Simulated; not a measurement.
## SnSe2: what the settings do to the optical spectrum

How far do the settings move the optical read-outs of SnSe2?

Main program and level: unnamed code; DFT, PBE, plane-wave PAW, default files, scalar-relativistic, independent-particle optical response without local fields.

This is a report of a sequence of runs, with most program output left out.

### 1. The structure

The cell holds 3 atoms: 1 Sn and 2 Se. Cell: a = 3.811 Å, b = 3.811 Å, c = 29.911 Å, α = 90.0°, β = 90.0°, γ = 120.0°. It derives from SnSe2. One layer cut from layered SnSe2. Vacuum lies along c. The height across the vacuum is the one that the program set for its solve, not the one typed.

Structure file:

```cif
data_structure
_symmetry_space_group_name_H-M 'P 1'
_symmetry_Int_Tables_number 1
_cell_length_a 3.8110
_cell_length_b 3.8110
_cell_length_c 29.9115
_cell_angle_alpha 90.000
_cell_angle_beta 90.000
_cell_angle_gamma 120.000
_cell_volume 376.22
loop_
_atom_site_label
_atom_site_type_symbol
_atom_site_fract_x
_atom_site_fract_y
_atom_site_fract_z
_atom_site_occupancy
Sn1 Sn 0.00000 0.00000 0.31854 1
Se2 Se 0.33333 0.66667 0.26746 1
Se3 Se 0.66667 0.33333 0.36962 1
```

### 2. Relaxation

Spectra hang on bond lengths, so the cell is first brought to its minimum.

This step: DFT, PBE, plane-wave PAW, default files, scalar-relativistic, relaxation.

input.yaml

```yaml
crystal:
  lattice:
    - [3.811, 0.0, 0.0]
    - [-1.9055, 3.30042281, 0.0]
    - [0.0, 0.0, 19.055728]
  atoms:
    - { symbol: Sn, position: [0.0, 0.0, 0.5] }
    - { symbol: Se, position: [0.33333333, 0.66666667, 0.41982127] }
    - { symbol: Se, position: [0.66666667, 0.33333333, 0.58017873] }
  periodic: [true, true, false]
kpoints:
  mp_grid: { grid: [8, 8, 1] }
scf:
  occupations: { method: fermi_dirac, width: 0.05 }
hamiltonian:
  xc: pbe
  pseudopotentials: { kind: paw }
output:
  forces: true
  stress: true
relax:
  f_tol: 0.02
  max_steps: 50
  cell: {}
```

On the command line:

```sh
dft run input.yaml --threads 4 --pin off --max-ram 8192MiB --backend cpu --events-out ev --progress --plain --runs-dir out
```

Run time: 7.5 s. Hardware: 4 threads of Arm Neoverse V2, shared host; peak memory 0.65 GiB; 27 s of CPU time.

With the open boundary the program solves in a cell lengthened to 29.9 Å along the normal; volumes below are of that cell.

The steps of the relaxation:

| step | energy less that of the first step (eV) | largest force component (eV/Å) | volume (Å³) |
| --- | --- | --- | --- |
| 1 | 0.0000 | 0.8660 | 376.22 |
| 2 | 0.0436 | 1.0063 | 380.31 |
| 3 | -0.0847 | 0.0932 | 385.85 |
| 4 | -0.0859 | 0.0126 | 387.08 |
| 5* | -0.0863 | 0.0130 | 387.08 |

Relaxation steps marked * repeat the geometry before them on a plane-wave basis chosen anew for their cell, so energy and pressure can jump there. Relaxation step 2 was tried and not accepted.

The run keeps the 12 symmetry operations that it works with, so distortions that break them were not tested.

| cell as run | before | after | change |
| --- | --- | --- | --- |
| a (Å) | 3.811 | 3.866 | +1.4 % |
| b (Å) | 3.811 | 3.866 | +1.4 % |

The atoms that moved most (Å, along periodic axes as changes of fractional coordinates times the final cell, across vacuum about the mean position):

| atom | dx | dy | dz | length |
| --- | --- | --- | --- | --- |
| Se2 | 0.000 | 0.000 | -0.069 | 0.069 |
| Se3 | 0.000 | 0.000 | 0.069 | 0.069 |

The relaxed structure:

```cif
data_structure
_symmetry_space_group_name_H-M 'P 1'
_symmetry_Int_Tables_number 1
_cell_length_a 3.8656
_cell_length_b 3.8656
_cell_length_c 29.9115
_cell_angle_alpha 90.000
_cell_angle_beta 90.000
_cell_angle_gamma 120.000
_cell_volume 387.08
loop_
_atom_site_label
_atom_site_type_symbol
_atom_site_fract_x
_atom_site_fract_y
_atom_site_fract_z
_atom_site_occupancy
Sn1 Sn 0.00000 0.00000 0.31854 1
Se2 Se 0.33333 0.66667 0.26513 1
Se3 Se 0.66667 0.33333 0.37194 1
```

The relaxation ends with a largest force component of 0.013 eV/Å.

### 3. Spectrum

With the density converged, the vertical transitions are summed over the zone.

This step: DFT, PBE, plane-wave PAW, default files, scalar-relativistic, independent-particle optical response without local fields.

input.yaml

```yaml
crystal:
  lattice:
    - [3.865570654, 0.0, 0.0]
    - [-1.932785327, 3.3476823865, 0.0]
    - [0.0, 0.0, 18.19]
  atoms:
    - { symbol: Sn, position: [0.0, 0.0, 0.5] }
    - { symbol: Se, position: [0.3333333333, 0.6666666667, 0.4121880472] }
    - { symbol: Se, position: [0.6666666667, 0.3333333333, 0.5878119528] }
kpoints:
  mp_grid: { grid: [8, 8, 1] }
scf:
  occupations: { method: fixed }
hamiltonian:
  xc: pbe
  pseudopotentials: { kind: paw }
output:
  optics:
    e_range: [0, 20]
    de: 0.05
    sigma: 0.1
    nscf_kmesh: { grid: [15, 15, 1] }
    bands: { spectra_wanted_up_to: 20 }
```

It took 31 s on 4 threads; peak memory 1.4 GiB.

This step gave:

| Property | Result |
| --- | --- |
| static polarisability along x | 5.327 Å |
| onset (0.5 % absorbance, or the direct gap if higher) | 1.359 eV |
| strongest absorbance peak | 4.444 eV |
| peak absorbance | 24.20 % |
| least direct gap on the mesh | 1.116 eV |
| bands summed | 96 |
| spectra valid up to | 26.40 eV |
| program's estimate of the k-sum error in Im epsilon | 0.05 % |
| electrons in the f-sum | 21.03 |

The absorbance of the free sheet, E ∥ x or y has structure finer than the step of the table below, so its rows give means over 0.5 eV, whole bins alone (the curve runs from 0 to 20 eV). Peaks (eV: height): 3.30: 21.6, 4.45: 24.2, 5.65: 17.1, 6.05: 17.2, 8.40: 13.1.

The absorbance of the free sheet, E ∥ x or y by photon energy; means over each step:

| photon energy (eV) | absorbance of the free sheet, E ∥ x or y (%) |
| --- | --- |
| 0.5 | 0 |
| 1.0 | 0.0661 |
| 1.5 | 0.889 |
| 2.0 | 3.29 |
| 2.5 | 5.35 |
| 3.0 | 12.6 |
| 3.5 | 14.4 |
| 4.0 | 13.0 |
| 4.5 | 19.7 |
| 5.0 | 14.6 |
| 5.5 | 13.6 |
| 6.0 | 14.8 |
| 6.5 | 9.50 |
| 7.0 | 5.85 |
| 7.5 | 4.93 |
| 8.0 | 8.83 |
| 8.5 | 12.0 |
| 9.0 | 8.14 |
| 9.5 | 6.57 |
| 10.0 | 4.72 |
| 10.5 | 4.36 |
| 11.0 | 5.91 |
| 11.5 | 5.06 |
| 12.0 | 4.21 |
| 12.5 | 4.05 |
| 13.0 | 3.62 |
| 13.5 | 3.71 |
| 14.0 | 2.91 |
| 14.5 | 2.61 |
| 15.0 | 2.62 |
| 15.5 | 2.00 |
| 16.0 | 1.60 |
| 16.5 | 1.64 |
| 17.0 | 2.09 |
| 17.5 | 1.57 |
| 18.0 | 1.52 |
| 18.5 | 1.30 |
| 19.0 | 1.16 |
| 19.5 | 1.42 |

### 4. Settings drawn wide

A setting or two is moved away from the usual value to see whether the spectrum cares.

input.yaml: that of step 3 with these lines changed.

```diff
@@ -13,2 +13,3 @@
   occupations: { method: fixed }
+  convergence: { dr2_threshold: 1.0e-08 }
 hamiltonian:
```

It took 30 s on 4 threads; peak memory 1.4 GiB.

This step gave:

- electrons in the f-sum: 21.04

The absorbance of the free sheet has structure finer than the step of the table below, so its rows give means over 0.5 eV, whole bins alone (the curve runs from 0 to 20 eV). Peaks (eV: height): base run 3.30: 21.6, 4.45: 24.2, 5.65: 17.1, 6.05: 17.2, 8.40: 13.1; settings drawn wide 3.30: 21.6, 4.45: 24.2, 5.65: 17.1, 6.05: 17.2, 8.40: 13.1.

The runs together. The absorbance of the free sheet by photon energy; means over each step:

| photon energy (eV) | base run (%) | settings drawn wide (%) |
| --- | --- | --- |
| 0.5 | 0 | 0 |
| 1.0 | 0.0661 | 0.0662 |
| 1.5 | 0.889 | 0.889 |
| 2.0 | 3.29 | 3.29 |
| 2.5 | 5.35 | 5.35 |
| 3.0 | 12.6 | 12.6 |
| 3.5 | 14.4 | 14.4 |
| 4.0 | 13.0 | 13.0 |
| 4.5 | 19.7 | 19.7 |
| 5.0 | 14.6 | 14.6 |
| 5.5 | 13.6 | 13.6 |
| 6.0 | 14.8 | 14.8 |
| 6.5 | 9.50 | 9.50 |
| 7.0 | 5.85 | 5.85 |
| 7.5 | 4.93 | 4.93 |
| 8.0 | 8.83 | 8.83 |
| 8.5 | 12.0 | 12.0 |
| 9.0 | 8.14 | 8.14 |
| 9.5 | 6.57 | 6.57 |
| 10.0 | 4.72 | 4.72 |
| 10.5 | 4.36 | 4.36 |
| 11.0 | 5.91 | 5.91 |
| 11.5 | 5.06 | 5.06 |
| 12.0 | 4.21 | 4.21 |
| 12.5 | 4.05 | 4.05 |
| 13.0 | 3.62 | 3.63 |
| 13.5 | 3.71 | 3.71 |
| 14.0 | 2.91 | 2.91 |
| 14.5 | 2.61 | 2.61 |
| 15.0 | 2.62 | 2.62 |
| 15.5 | 2.00 | 2.00 |
| 16.0 | 1.60 | 1.60 |
| 16.5 | 1.64 | 1.64 |
| 17.0 | 2.09 | 2.09 |
| 17.5 | 1.57 | 1.57 |
| 18.0 | 1.52 | 1.52 |
| 18.5 | 1.30 | 1.30 |
| 19.0 | 1.16 | 1.16 |
| 19.5 | 1.42 | 1.42 |

The static polarisability stays at 5.33 Å, the least direct gap stays at 1.12 eV, the onset stays at 1.36 eV and the strongest peak stays at 4.44 eV, at about the same cost.

### 5. Biaxial strain, x -4.0 %, y -4.0 %

Deforming the cell changes overlaps and with them gaps and oscillator strengths.

input.yaml, the sections that differ from step 4:

```yaml
crystal:
  lattice:
    - [3.7109478278, 0.0, 0.0]
    - [-1.8554739139, 3.213775091, 0.0]
    - [0.0, 0.0, 18.19]
  atoms:
    - { symbol: Sn, position: [0.0, 0.0, 0.5] }
    - { symbol: Se, position: [0.3333333333, 0.6666666667, 0.4121880472] }
    - { symbol: Se, position: [0.6666666667, 0.3333333333, 0.5878119528] }
scf:
  occupations: { method: fixed }
# kpoints, hamiltonian, output: as in step 4
```

Run time: 27 s. Hardware: 4 threads; peak memory 1.3 GiB; 1.7 min of CPU time.

Read-outs, printed or worked out from the files:

| Quantity | Value |
| --- | --- |
| static polarisability along x | 5.128 Å |
| onset (0.5 % absorbance, or the direct gap if higher) | 1.433 eV |
| strongest absorbance peak | 4.555 eV |
| peak absorbance | 25.07 % |
| least direct gap on the mesh | 1.201 eV |
| bands summed | 93 |
| spectra valid up to | 26.68 eV |
| program's estimate of the k-sum error in Im epsilon | 0.06 % |
| electrons in the f-sum | 21.22 |

The atoms keep their fractional positions in the strained cell; they aren't relaxed.

The absorbance of the free sheet has structure finer than the step of the table below, so its rows give means over 0.5 eV, whole bins alone (the curve runs from 0 to 20 eV). Peaks (eV: height): base run 3.30: 21.6, 4.45: 24.2, 5.65: 17.1, 6.05: 17.2, 8.40: 13.1; biaxial strain, x -4.0 %, y -4.0 % 3.40: 18.2, 4.55: 25.1, 6.15: 20.8, 6.80: 14.7, 8.60: 12.5.

The runs together. The absorbance of the free sheet by photon energy; means over each step:

| photon energy (eV) | base run (%) | biaxial strain, x -4.0 %, y -4.0 % (%) |
| --- | --- | --- |
| 0.5 | 0 | 0 |
| 1.0 | 0.0661 | 0.0236 |
| 1.5 | 0.889 | 0.549 |
| 2.0 | 3.29 | 1.59 |
| 2.5 | 5.35 | 4.60 |
| 3.0 | 12.6 | 8.51 |
| 3.5 | 14.4 | 17.5 |
| 4.0 | 13.0 | 14.7 |
| 4.5 | 19.7 | 19.1 |
| 5.0 | 14.6 | 14.4 |
| 5.5 | 13.6 | 15.7 |
| 6.0 | 14.8 | 17.7 |
| 6.5 | 9.50 | 11.5 |
| 7.0 | 5.85 | 11.0 |
| 7.5 | 4.93 | 7.69 |
| 8.0 | 8.83 | 10.0 |
| 8.5 | 12.0 | 11.7 |
| 9.0 | 8.14 | 9.39 |
| 9.5 | 6.57 | 7.35 |
| 10.0 | 4.72 | 5.44 |
| 10.5 | 4.36 | 4.15 |
| 11.0 | 5.91 | 5.34 |
| 11.5 | 5.06 | 5.56 |
| 12.0 | 4.21 | 4.65 |
| 12.5 | 4.05 | 4.39 |
| 13.0 | 3.62 | 3.72 |
| 13.5 | 3.71 | 3.70 |
| 14.0 | 2.91 | 3.15 |
| 14.5 | 2.61 | 2.71 |
| 15.0 | 2.62 | 2.36 |
| 15.5 | 2.00 | 2.45 |
| 16.0 | 1.60 | 2.19 |
| 16.5 | 1.64 | 1.71 |
| 17.0 | 2.09 | 1.64 |
| 17.5 | 1.57 | 1.66 |
| 18.0 | 1.52 | 1.63 |
| 18.5 | 1.30 | 1.41 |
| 19.0 | 1.16 | 1.27 |
| 19.5 | 1.42 | 1.08 |

The static polarisability goes from 5.33 to 5.13 Å, the least direct gap goes from 1.12 to 1.20 eV, the onset goes from 1.36 to 1.43 eV and the strongest peak goes from 4.44 to 4.55 eV, at about the same cost.

### 6. One more variant

In this try the input is made faulty on purpose, to show what that does.

input.yaml: that of step 5 with these lines changed.

```diff
@@ -2,4 +2,4 @@
   lattice:
-    - [3.7109478278, 0.0, 0.0]
-    - [-1.8554739139, 3.213775091, 0.0]
+    - [3.865570654, 0.0, 0.0]
+    - [-1.932785327, 3.3476823865, 0.0]
     - [0.0, 0.0, 18.19]
@@ -13,2 +13,3 @@
   occupations: { method: fixed }
+  max_iter: 60
 hamiltonian:
@@ -21,3 +22,4 @@
     sigma: 0.1
-    nscf_kmesh: { grid: [15, 15, 1] }
+    nscf_kmesh: { grid: [1, 1, 1] }
     bands: { spectra_wanted_up_to: 20 }
+    kdotp_interpolation: "off"
```

Wall time 2.5 s (4 threads); peak memory 0.47 GiB.

The run finished. A setting was moved off its sound value on purpose, so it serves as a test and not as the result.

The fault put into the input: one k-point with the interpolation off (output.optics.kdotp_interpolation = "off" and output.optics.nscf_kmesh.grid = [1, 1, 1]).

The cure is to go back to the base run's input.

The static polarisability goes from 5.33 to 40.6 Å and the least direct gap goes from 1.12 to 1.59 eV, in 8.3 % of the base run's time.

The absorbance of the free sheet has structure finer than the step of the table below, so its rows give means over 1 eV, whole bins alone (the curve runs from 0 to 20 eV). Peaks (eV: height): sound run 3.3: 21.6, 4.5: 24.2, 5.7: 17.1, 6.0: 17.2, 8.4: 13.1; this run 2.0: 37.2, 3.1: 39.8, 4.7: 46.6, 9.0: 32.0, 9.3: 48.9, 12.3: 38.7, 12.6: 23.7.

The runs together. The absorbance of the free sheet by photon energy; means over each step:

| photon energy (eV) | sound run (%) | this run (%) |
| --- | --- | --- |
| 1 | 0.168 | 0 |
| 2 | 3.25 | 10.6 |
| 3 | 12.1 | 11.2 |
| 4 | 14.5 | 0.689 |
| 5 | 14.9 | 11.7 |
| 6 | 14.4 | 1.51 |
| 7 | 5.91 | 0.958 |
| 8 | 8.77 | 0.00568 |
| 9 | 8.66 | 18.7 |
| 10 | 4.84 | 4.72 |
| 11 | 5.54 | 1.32 |
| 12 | 4.28 | 11.2 |
| 13 | 3.81 | 4.47 |
| 14 | 2.91 | 0.448 |
| 15 | 2.52 | 0.686 |
| 16 | 1.65 | 0.377 |
| 17 | 1.88 | 0.0332 |
| 18 | 1.47 | 1.87 |
| 19 | 1.25 | 0.381 |

### 7. Sum at the mesh points, 14×14×1

Without k·p interpolation the sum runs over the mesh points alone, as most programs do it; it is cheaper and noisier.

input.yaml: that of step 6 with these lines changed.

```diff
@@ -13,3 +13,2 @@
   occupations: { method: fixed }
-  max_iter: 60
 hamiltonian:
@@ -22,4 +21,4 @@
     sigma: 0.1
-    nscf_kmesh: { grid: [1, 1, 1] }
+    nscf_kmesh: { grid: [14, 14, 1] }
+    kdotp_interpolation: "off"
     bands: { spectra_wanted_up_to: 20 }
-    kdotp_interpolation: "off"
```

Wall time 12 s (4 threads); peak memory 0.75 GiB.

This step gave:

```
static polarisability along x : 5.342 Å
least direct gap on the mesh  : 1.100 eV
bands summed                  : 96
spectra valid up to           : 26.40 eV
electrons in the f-sum        : 21.04
```

The sum runs over mesh points 0.13 Å⁻¹ apart with no interpolation, so peaks are partly noise of the mesh and static values carry its error.

The absorbance of the free sheet has structure finer than the step of the table below, so its rows give means over 0.5 eV, whole bins alone (the curve runs from 0 to 20 eV). Peaks (eV: height): base run 3.30: 21.6, 4.45: 24.2, 5.65: 17.1, 6.05: 17.2, 8.40: 13.1; sum at the mesh points, 14×14×1 3.35: 25.7, 4.00: 16.4, 4.35: 24.2, 4.75: 23.5, 5.70: 19.5, 6.00: 17.1, 8.25: 14.5.

The runs together. Table of absorbance of the free sheet by photon energy; means over each step:

| photon energy (eV) | base run (%) | sum at the mesh points, 14×14×1 (%) |
| --- | --- | --- |
| 0.5 | 0 | 0 |
| 1.0 | 0.0661 | 0.0750 |
| 1.5 | 0.889 | 0.843 |
| 2.0 | 3.29 | 2.98 |
| 2.5 | 5.35 | 5.80 |
| 3.0 | 12.6 | 11.6 |
| 3.5 | 14.4 | 14.9 |
| 4.0 | 13.0 | 12.5 |
| 4.5 | 19.7 | 19.9 |
| 5.0 | 14.6 | 14.3 |
| 5.5 | 13.6 | 14.1 |
| 6.0 | 14.8 | 14.7 |
| 6.5 | 9.50 | 9.36 |
| 7.0 | 5.85 | 5.79 |
| 7.5 | 4.93 | 4.96 |
| 8.0 | 8.83 | 8.73 |
| 8.5 | 12.0 | 12.1 |
| 9.0 | 8.14 | 8.26 |
| 9.5 | 6.57 | 6.27 |
| 10.0 | 4.72 | 4.85 |
| 10.5 | 4.36 | 4.47 |
| 11.0 | 5.91 | 5.61 |
| 11.5 | 5.06 | 5.04 |
| 12.0 | 4.21 | 4.22 |
| 12.5 | 4.05 | 3.96 |
| 13.0 | 3.62 | 3.74 |
| 13.5 | 3.71 | 3.72 |
| 14.0 | 2.91 | 2.86 |
| 14.5 | 2.61 | 2.61 |
| 15.0 | 2.62 | 2.75 |
| 15.5 | 2.00 | 1.86 |
| 16.0 | 1.60 | 1.68 |
| 16.5 | 1.64 | 1.62 |
| 17.0 | 2.09 | 2.11 |
| 17.5 | 1.57 | 1.47 |
| 18.0 | 1.52 | 1.62 |
| 18.5 | 1.30 | 1.24 |
| 19.0 | 1.16 | 1.22 |
| 19.5 | 1.42 | 1.31 |

The static polarisability goes from 5.33 to 5.34 Å and the least direct gap goes from 1.12 to 1.10 eV, in 39 % of the base run's time.

### 8. Scissors of 0.8 eV

The gap is opened by hand; the transitions move up and the static response falls.

input.yaml: that of step 7 with these lines changed.

```diff
@@ -21,4 +21,4 @@
     sigma: 0.1
-    nscf_kmesh: { grid: [14, 14, 1] }
-    kdotp_interpolation: "off"
+    scissors: 0.8
+    nscf_kmesh: { grid: [15, 15, 1] }
     bands: { spectra_wanted_up_to: 20 }
```

Run time: 28 s. Hardware: 4 threads; peak memory 1.4 GiB; 1.8 min of CPU time.

Read-outs, printed or worked out from the files:

| Property | Result |
| --- | --- |
| static polarisability along x | 4.375 Å |
| onset (0.5 % absorbance, or the direct gap if higher) | 2.034 eV |
| strongest absorbance peak | 5.243 eV |
| peak absorbance | 27.16 % |
| least direct gap on the mesh | 1.916 eV |
| bands summed | 92 |
| spectra valid up to | 26.30 eV |
| program's estimate of the k-sum error in Im epsilon | 0.05 % |
| electrons in the f-sum | 20.61 |

The absorbance of the free sheet has structure finer than the step of the table below, so its rows give means over 1 eV, whole bins alone (the curve runs from 0 to 20 eV). Peaks (eV: height): base run 3.3: 21.6, 4.5: 24.2, 5.7: 17.1, 6.0: 17.2, 8.4: 13.1; scissors of 0.8 eV 4.1: 25.3, 5.2: 27.1, 6.5: 19.0, 6.8: 19.0, 9.2: 14.2.

The runs together. Table of absorbance of the free sheet by photon energy; means over each step:

| photon energy (eV) | base run (%) | scissors of 0.8 eV (%) |
| --- | --- | --- |
| 1 | 0.168 | 0 |
| 2 | 3.25 | 0.609 |
| 3 | 12.1 | 5.46 |
| 4 | 14.5 | 15.8 |
| 5 | 14.9 | 18.5 |
| 6 | 14.4 | 16.0 |
| 7 | 5.91 | 14.0 |
| 8 | 8.77 | 6.02 |
| 9 | 8.66 | 11.0 |
| 10 | 4.84 | 8.19 |
| 11 | 5.54 | 4.89 |
| 12 | 4.28 | 5.91 |
| 13 | 3.81 | 4.40 |
| 14 | 2.91 | 3.91 |
| 15 | 2.52 | 2.93 |
| 16 | 1.65 | 2.48 |
| 17 | 1.88 | 1.69 |
| 18 | 1.47 | 1.94 |
| 19 | 1.25 | 1.49 |

The static polarisability goes from 5.33 to 4.38 Å, the least direct gap goes from 1.12 to 1.92 eV, the onset goes from 1.36 to 2.03 eV and the strongest peak goes from 4.44 to 5.24 eV, at about the same cost.

### 9. The ladder

Missteps, static runs and runs along another axis are left out of this table.

Times are for 4 threads of Arm Neoverse V2, shared host. The runs compared:

| no. | run | least direct gap on the mesh (eV) | static polarisability along x (Å) | time | memory (GiB) |
| --- | --- | --- | --- | --- | --- |
| 1 | spectrum | 1.116 | 5.327 | 31 s | 1.4 |
| 2 | settings drawn wide | 1.116 | 5.327 | 30 s | 1.4 |
| 3 | biaxial strain, x -4.0 %, y -4.0 % | 1.201 | 5.128 | 27 s | 1.3 |
| 4 | sum at the mesh points, 14×14×1 (k not converged) | 1.100 | 5.342 | 12 s | 0.75 |
| 5 | scissors of 0.8 eV | 1.916 | 4.375 | 28 s | 1.4 |

### 10. What came out

| Property | Result |
| --- | --- |
| static polarisability along x | 5.33 Å |
| onset (0.5 % absorbance, or the direct gap if higher) | 1.36 eV |
| strongest absorbance peak | 4.44 eV |
| peak absorbance | 24.2 % |

**Reading.** The static polarisability, missteps apart, moves most in “scissors of 0.8 eV” (-18 %) and “biaxial strain, x -4.0 %, y -4.0 %” (-4 %). It changes by under 1 % in “sum at the mesh points, 14×14×1” and “settings drawn wide”. In the base run the highest peak of the absorbance is 24.2 % of normally incident light, at 4.44 eV (E ∥ x, up to 20 eV). Across the runs of step 9 the least direct gap on the mesh runs from 1.10 eV (sum at the mesh points, 14×14×1 (k not converged)) to 1.92 eV (scissors of 0.8 eV), while the wall time spans a factor of 2.6. Excitons and phonon-assisted transitions are missing, and so are local fields; PBE gaps are as a rule too small, which pulls the onset down and the polarisability up. In the base run ε includes the program's bounded estimate of what the bands above those summed add. Spin-orbit coupling is left out although heavy atoms are present. In the base run the cell is 18.2 Å high, and the in-plane polarisability is (ε − 1) times that height over 4π; a run in another cell uses its own height.

[Logs are printed without paths, hosts, clocks, repeated set-up lines and the standing remarks that a program may print on its own settings, such as how far it seeks lower states.]

[Hosts, paths, dates, database ids (printed as entryN), source tags and the programs' standing remarks are cut or masked in the printed files.]
